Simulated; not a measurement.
# Na2WO4 (Fd-3m): the host for defect calculations, part 2 of 3

Aim: the runs on the perfect crystal Na2WO4 (Fd-3m) that a defect calculation needs first.

Plane-wave PAW DFT, LDA; relaxation of the host's cell and atoms (the session's first sound run).

So far: Starting point; Host cell relaxation; Primitive cell on a dense mesh.

## Step 4: Self-consistent run

This step: plane-wave PAW DFT, LDA; single point of the defect-free supercell, a test of its k-points.

System of this step: Na2WO4 (Fd-3m). The cell holds 56 atoms: 16 Na, 8 W and 32 O. Its edges and angles: a = 8.932 Å, b = 8.932 Å, c = 8.932 Å, α = 90.0°, β = 90.0°, γ = 90.0°.

File pristine.sampling/input.yaml:

```yaml
crystal:
  lattice:
    - [8.9320185461, 0.0, 0.0]
    - [0.0, 8.9320185461, 0.0]
    - [0.0, 0.0, 8.9320185461]
  atoms:
    - { symbol: Na, position: [0.125, 0.375, 0.375] }
    - { symbol: Na, position: [0.125, 0.875, 0.875] }
    - { symbol: Na, position: [0.625, 0.375, 0.875] }
    - { symbol: Na, position: [0.625, 0.875, 0.375] }
    - { symbol: Na, position: [0.375, 0.125, 0.375] }
    - { symbol: Na, position: [0.375, 0.625, 0.875] }
    - { symbol: Na, position: [0.875, 0.125, 0.875] }
    - { symbol: Na, position: [0.875, 0.625, 0.375] }
    - { symbol: Na, position: [0.375, 0.375, 0.125] }
    - { symbol: Na, position: [0.375, 0.875, 0.625] }
    - { symbol: Na, position: [0.875, 0.375, 0.625] }
    - { symbol: Na, position: [0.875, 0.875, 0.125] }
    - { symbol: Na, position: [0.125, 0.125, 0.125] }
    - { symbol: Na, position: [0.125, 0.625, 0.625] }
    - { symbol: Na, position: [0.625, 0.125, 0.625] }
    - { symbol: Na, position: [0.625, 0.625, 0.125] }
    - { symbol: W, position: [0.25, 0.25, 0.75] }
    - { symbol: W, position: [0.25, 0.75, 0.25] }
    - { symbol: W, position: [0.75, 0.25, 0.25] }
    - { symbol: W, position: [0.75, 0.75, 0.75] }
    - { symbol: W, position: [0.0, 0.0, 0.5] }
    - { symbol: W, position: [0.0, 0.5, 0.0] }
    - { symbol: W, position: [0.5, 0.0, 0.0] }
    - { symbol: W, position: [0.5, 0.5, 0.5] }
    - { symbol: O, position: [0.3649192076, 0.1350807924, 0.6350807924] }
    - { symbol: O, position: [0.3649192076, 0.6350807924, 0.1350807924] }
    - { symbol: O, position: [0.8649192076, 0.1350807924, 0.1350807924] }
    - { symbol: O, position: [0.8649192076, 0.6350807924, 0.6350807924] }
    - { symbol: O, position: [0.1350807924, 0.3649192076, 0.6350807924] }
    - { symbol: O, position: [0.1350807924, 0.8649192076, 0.1350807924] }
    - { symbol: O, position: [0.6350807924, 0.3649192076, 0.1350807924] }
    - { symbol: O, position: [0.6350807924, 0.8649192076, 0.6350807924] }
    - { symbol: O, position: [0.1350807924, 0.1350807924, 0.8649192076] }
    - { symbol: O, position: [0.1350807924, 0.6350807924, 0.3649192076] }
    - { symbol: O, position: [0.6350807924, 0.1350807924, 0.3649192076] }
    - { symbol: O, position: [0.6350807924, 0.6350807924, 0.8649192076] }
    - { symbol: O, position: [0.3649192076, 0.3649192076, 0.8649192076] }
    - { symbol: O, position: [0.3649192076, 0.8649192076, 0.3649192076] }
    - { symbol: O, position: [0.8649192076, 0.3649192076, 0.3649192076] }
    - { symbol: O, position: [0.8649192076, 0.8649192076, 0.8649192076] }
    - { symbol: O, position: [0.3850807924, 0.1149192076, 0.1149192076] }
    - { symbol: O, position: [0.3850807924, 0.6149192076, 0.6149192076] }
    - { symbol: O, position: [0.8850807924, 0.1149192076, 0.6149192076] }
    - { symbol: O, position: [0.8850807924, 0.6149192076, 0.1149192076] }
    - { symbol: O, position: [0.1149192076, 0.3850807924, 0.1149192076] }
    - { symbol: O, position: [0.1149192076, 0.8850807924, 0.6149192076] }
    - { symbol: O, position: [0.6149192076, 0.3850807924, 0.6149192076] }
    - { symbol: O, position: [0.6149192076, 0.8850807924, 0.1149192076] }
    - { symbol: O, position: [0.1149192076, 0.1149192076, 0.3850807924] }
    - { symbol: O, position: [0.1149192076, 0.6149192076, 0.8850807924] }
    - { symbol: O, position: [0.6149192076, 0.1149192076, 0.8850807924] }
    - { symbol: O, position: [0.6149192076, 0.6149192076, 0.3850807924] }
    - { symbol: O, position: [0.3850807924, 0.3850807924, 0.3850807924] }
    - { symbol: O, position: [0.3850807924, 0.8850807924, 0.8850807924] }
    - { symbol: O, position: [0.8850807924, 0.3850807924, 0.8850807924] }
    - { symbol: O, position: [0.8850807924, 0.8850807924, 0.3850807924] }
basis:
  ecutwfc: 420
  xc_grid: 2
hamiltonian:
  xc: lda
kpoints:
  mp_grid: { grid: [1, 1, 1] }
scf:
  occupations: { method: fermi_dirac, width: 0.01 }
  max_iter: 80
```

Run with:

```console
$ dft run input.yaml --threads 4 --pin off --max-ram 7536MiB --backend cpu --events-out ev --progress --plain --runs-dir out
```

Numbers of over 12 decimals in the logs are rounded to 6 here.

The program printed:

```text
[...]
Crystal: 56 atoms, lattice volume = 712.605 Å³
Basis set: ecut = 420 eV, 13949 PW (Γ), exchange–correlation on 120×120×120 points (8 copies of the dense FFT grid, shifted against one another)
Bands: 280, of which v1, the nominal top of the filled ones, is band 224 counted from 1 (223 counted from 0)
Symmetry: 192 space group operations
[...]
k-points: 1
[...]
SCF iter   1: F=—  HF=-122313.397767 eV  |F-HF|=—  |Δ(HF+E_count)|=         —  Δρ=1.87e-2  dr2=2.56e0  ethr=1.77e-3  ⟨swp⟩=6.0  Hψ=1045  notcnv=0  defer=24
[...]
SCF iter   7: F=-122312.797898 eV  HF=-122312.797898 eV  |F-HF|=3.90e-8  |Δ(HF+E_count)|=   1.92e-6  Δρ=4.56e-6  dr2=1.16e-7  ethr=1.59e-10  ⟨swp⟩=3.0  Hψ=489  notcnv=0
SCF 1 converged in 7 iterations: F = -122312.797898 eV  dr2 = 1.16e-7
[...]
SCF converged after 7 iterations
Free energy (F): -122312.797898 eV
[...]
Internal energy: -122312.797898 eV  (E = F + TS)
E sigma→0 (E₀):  -122312.797898 eV
Fermi energy:    7.242171 eV
[...]
```

Elapsed: 2.4 s, on 4 threads of Intel Xeon Platinum 8488C (Sapphire Rapids), shared host; peak memory 0.87 GiB; 7.6 s of CPU time.

This step gave:

```yaml
energy_over_dense_mesh: 0.003435 eV/atom
```

## Step 5: Defect free supercell relaxed from its symmetric sites

This cell, the one that will hold the defects, is built from the relaxed host. Its coarser k-points can move the atoms a little, so it is relaxed from the symmetric sites, as the reference for the test of stability.

This step: plane-wave PAW DFT, LDA; relaxation of the defect-free supercell from its symmetric sites.

pristine.symmetric/input.yaml, as its differences from pristine.sampling/input.yaml of step 4:

```diff
@@ -72 +72,12 @@
   max_iter: 80
+output:
+  forces: true
+relax:
+  f_tol: 0.01
+  max_steps: 60
+  escape_saddle: false
+checkpoint:
+  write: "../pristine.symmetric.run"
+  compress: false
+  write_wavefunctions: false
+  write_every: 100000
```

The program printed:

```text
[...]
Crystal: 56 atoms, lattice volume = 712.605 Å³
Basis set: ecut = 420 eV, 13949 PW (Γ), exchange–correlation on 120×120×120 points (8 copies of the dense FFT grid, shifted against one another)
Bands: 280, of which v1, the nominal top of the filled ones, is band 224 counted from 1 (223 counted from 0)
Symmetry: 192 space group operations
[...]
k-points: 1
[...]
SCF iter   1: F=—  HF=-122313.397766 eV  |F-HF|=—  |Δ(HF+E_count)|=         —  Δρ=1.87e-2  dr2=2.56e0  ethr=1.77e-3  ⟨swp⟩=6.0  Hψ=1045  notcnv=0  defer=24
[...]
SCF iter   7: F=-122312.797898 eV  HF=-122312.797898 eV  |F-HF|=3.11e-8  |Δ(HF+E_count)|=   1.89e-6  Δρ=4.36e-6  dr2=1.06e-7  ethr=5.58e-10  ⟨swp⟩=4.0  Hψ=752  notcnv=0
SCF 1 converged in 7 iterations: F = -122312.797898 eV  dr2 = 1.06e-7
[...]
relax step   1: F+E_penalty+E_count = -122312.79789785 eV  Δ(F+E_penalty+E_count) = +0.000e0 eV  max|allowed force component| = 8.830e-3 eV/Å  Δτ_max = 0.0000 Å  (7 SCF iters, dr2 threshold 2.50e-6 eV, accepted)
[...]
SCF iter   2: F=-122312.797898 eV  HF=-122312.797898 eV  |F-HF|=4.69e-9  |Δ(HF+E_count)|=   5.79e-9  Δρ=2.04e-6  dr2=3.24e-8  ethr=2.23e-11  ⟨swp⟩=2.0  Hψ=938  notcnv=0
SCF 2 converged in 2 iterations: F = -122312.797898 eV  dr2 = 3.24e-8
relax step   2: F+E_penalty+E_count = -122312.79789788 eV  Δ(F+E_penalty+E_count) = -3.136e-8 eV  max|allowed force component| = 8.841e-3 eV/Å  Δτ_max = 0.0000 Å  (2 SCF iters, accepted)
SCF converged after 2 iterations
Free energy (F): -122312.797898 eV
[...]
Internal energy: -122312.797898 eV  (E = F + TS)
E sigma→0 (E₀):  -122312.797898 eV
Fermi energy:    7.242148 eV
[...]
--- Forces (eV/Å), atoms counted from 1 ---
  atom   1  Na     0.00000000    -0.00000000     0.00000000
  atom   2  Na     0.00000000    -0.00000000     0.00000000
  atom   3  Na     0.00000000    -0.00000000     0.00000000
  atom   4  Na     0.00000000    -0.00000000     0.00000000
  atom   5  Na    -0.00000000     0.00000000    -0.00000000
  atom   6  Na     0.00000000    -0.00000000    -0.00000000
  atom   7  Na    -0.00000000     0.00000000    -0.00000000
  atom   8  Na     0.00000000     0.00000000    -0.00000000
  atom   9  Na    -0.00000000     0.00000000     0.00000000
  atom  10  Na    -0.00000000    -0.00000000     0.00000000
  atom  11  Na    -0.00000000     0.00000000     0.00000000
  atom  12  Na     0.00000000    -0.00000000     0.00000000
  atom  13  Na     0.00000000     0.00000000    -0.00000000
  atom  14  Na    -0.00000000    -0.00000000    -0.00000000
  atom  15  Na    -0.00000000    -0.00000000     0.00000000
  atom  16  Na    -0.00000000    -0.00000000     0.00000000
  atom  17  W      0.00000000     0.00000000     0.00000000
  atom  18  W      0.00000000     0.00000000     0.00000000
  atom  19  W      0.00000000    -0.00000000    -0.00000000
  atom  20  W     -0.00000000    -0.00000000    -0.00000000
  atom  21  W      0.00000000     0.00000000    -0.00000000
  atom  22  W     -0.00000000     0.00000000    -0.00000000
  atom  23  W     -0.00000000    -0.00000000    -0.00000000
  atom  24  W     -0.00000000    -0.00000000    -0.00000000
  atom  25  O     -0.00884072     0.00884072     0.00884072
  atom  26  O     -0.00884072     0.00884072     0.00884072
  atom  27  O     -0.00884072     0.00884072     0.00884072
  atom  28  O     -0.00884072     0.00884072     0.00884072
  atom  29  O      0.00884072    -0.00884072     0.00884072
  atom  30  O      0.00884072    -0.00884072     0.00884072
  atom  31  O      0.00884072    -0.00884072     0.00884072
  atom  32  O      0.00884072    -0.00884072     0.00884072
  atom  33  O      0.00884072     0.00884072    -0.00884072
  atom  34  O      0.00884072     0.00884072    -0.00884072
  atom  35  O      0.00884072     0.00884072    -0.00884072
  atom  36  O      0.00884072     0.00884072    -0.00884072
  atom  37  O     -0.00884072    -0.00884072    -0.00884072
  atom  38  O     -0.00884072    -0.00884072    -0.00884072
  atom  39  O     -0.00884072    -0.00884072    -0.00884072
  atom  40  O     -0.00884072    -0.00884072    -0.00884072
[...]
atom  45  O     -0.00884072     0.00884072    -0.00884072
  atom  46  O     -0.00884072     0.00884072    -0.00884072
  atom  47  O     -0.00884072     0.00884072    -0.00884072
  atom  48  O     -0.00884072     0.00884072    -0.00884072
  atom  49  O     -0.00884072    -0.00884072     0.00884072
  atom  50  O     -0.00884072    -0.00884072     0.00884072
  atom  51  O     -0.00884072    -0.00884072     0.00884072
  atom  52  O     -0.00884072    -0.00884072     0.00884072
  atom  53  O      0.00884072     0.00884072     0.00884072
  atom  54  O      0.00884072     0.00884072     0.00884072
  atom  55  O      0.00884072     0.00884072     0.00884072
  atom  56  O      0.00884072     0.00884072     0.00884072
  max |Σ_I F_I| component: 7.98e-17 eV/Å
--- Relaxed structure (2 steps of the walk, 2 accepted, 0 SCFs on fresh bases) ---
  F+E_penalty+E_count = -122312.79789788 eV   max|allowed force component| = 8.841e-3 eV/Å
  atoms:
    - { symbol: Na, position: [0.125000, 0.375000, 0.375000] }
    - { symbol: Na, position: [0.125000, 0.875000, 0.875000] }
    - { symbol: Na, position: [0.625000, 0.375000, 0.875000] }
    - { symbol: Na, position: [0.625000, 0.875000, 0.375000] }
    - { symbol: Na, position: [0.375000, 0.125000, 0.375000] }
    - { symbol: Na, position: [0.375000, 0.625000, 0.875000] }
    - { symbol: Na, position: [0.875000, 0.125000, 0.875000] }
    - { symbol: Na, position: [0.875000, 0.625000, 0.375000] }
    - { symbol: Na, position: [0.375000, 0.375000, 0.125000] }
    - { symbol: Na, position: [0.375000, 0.875000, 0.625000] }
    - { symbol: Na, position: [0.875000, 0.375000, 0.625000] }
    - { symbol: Na, position: [0.875000, 0.875000, 0.125000] }
    - { symbol: Na, position: [0.125000, 0.125000, 0.125000] }
    - { symbol: Na, position: [0.125000, 0.625000, 0.625000] }
    - { symbol: Na, position: [0.625000, 0.125000, 0.625000] }
    - { symbol: Na, position: [0.625000, 0.625000, 0.125000] }
    - { symbol: W, position: [0.250000, 0.250000, 0.750000] }
    - { symbol: W, position: [0.250000, 0.750000, 0.250000] }
    - { symbol: W, position: [0.750000, 0.250000, 0.250000] }
    - { symbol: W, position: [0.750000, 0.750000, 0.750000] }
    - { symbol: W, position: [0.0, 0.0, 0.500000] }
    - { symbol: W, position: [0.0, 0.500000, 0.0] }
    - { symbol: W, position: [0.500000, 0.0, 0.0] }
    - { symbol: W, position: [0.500000, 0.500000, 0.500000] }
    - { symbol: O, position: [0.364919, 0.135081, 0.635081] }
    - { symbol: O, position: [0.364919, 0.635081, 0.135081] }
    - { symbol: O, position: [0.864919, 0.135081, 0.135081] }
    - { symbol: O, position: [0.864919, 0.635081, 0.635081] }
    - { symbol: O, position: [0.135081, 0.364919, 0.635081] }
    - { symbol: O, position: [0.135081, 0.864919, 0.135081] }
    - { symbol: O, position: [0.635081, 0.364919, 0.135081] }
    - { symbol: O, position: [0.635081, 0.864919, 0.635081] }
    - { symbol: O, position: [0.135081, 0.135081, 0.864919] }
    - { symbol: O, position: [0.135081, 0.635081, 0.364919] }
    - { symbol: O, position: [0.635081, 0.135081, 0.364919] }
    - { symbol: O, position: [0.635081, 0.635081, 0.864919] }
    - { symbol: O, position: [0.364919, 0.364919, 0.864919] }
    - { symbol: O, position: [0.364919, 0.864919, 0.364919] }
    - { symbol: O, position: [0.864919, 0.364919, 0.364919] }
    - { symbol: O, position: [0.864919, 0.864919, 0.864919] }
    - { symbol: O, position: [0.385081, 0.114919, 0.114919] }
    - { symbol: O, position: [0.385081, 0.614919, 0.614919] }
    - { symbol: O, position: [0.885081, 0.114919, 0.614919] }
    - { symbol: O, position: [0.885081, 0.614919, 0.114919] }
    - { symbol: O, position: [0.114919, 0.385081, 0.114919] }
    - { symbol: O, position: [0.114919, 0.885081, 0.614919] }
    - { symbol: O, position: [0.614919, 0.385081, 0.614919] }
    - { symbol: O, position: [0.614919, 0.885081, 0.114919] }
    - { symbol: O, position: [0.114919, 0.114919, 0.385081] }
    - { symbol: O, position: [0.114919, 0.614919, 0.885081] }
    - { symbol: O, position: [0.614919, 0.114919, 0.885081] }
    - { symbol: O, position: [0.614919, 0.614919, 0.385081] }
    - { symbol: O, position: [0.385081, 0.385081, 0.385081] }
    - { symbol: O, position: [0.385081, 0.885081, 0.885081] }
    - { symbol: O, position: [0.885081, 0.385081, 0.885081] }
    - { symbol: O, position: [0.885081, 0.885081, 0.385081] }
```

Run time: 3.6 s. Hardware: 4 threads; peak memory 0.9 GiB; 12 s of CPU time.

No atom moved by 0.005 Å in the relaxation.

(Part 2 of 3 ends here.)

[Logs are printed without paths, hosts, clocks, repeated set-up lines and the standing remarks that a program may print on its own settings, such as how far it seeks lower states.]

[Hosts, paths, dates, database ids (printed as entryN), source tags and the programs' standing remarks are cut or masked in the printed files.]

[Runs of the host that timed out are not shown.]

[For some hosts the program warned that the k-mesh of the response run may be too coarse for force constants and the static dielectric constant; such warnings are not always shown.]
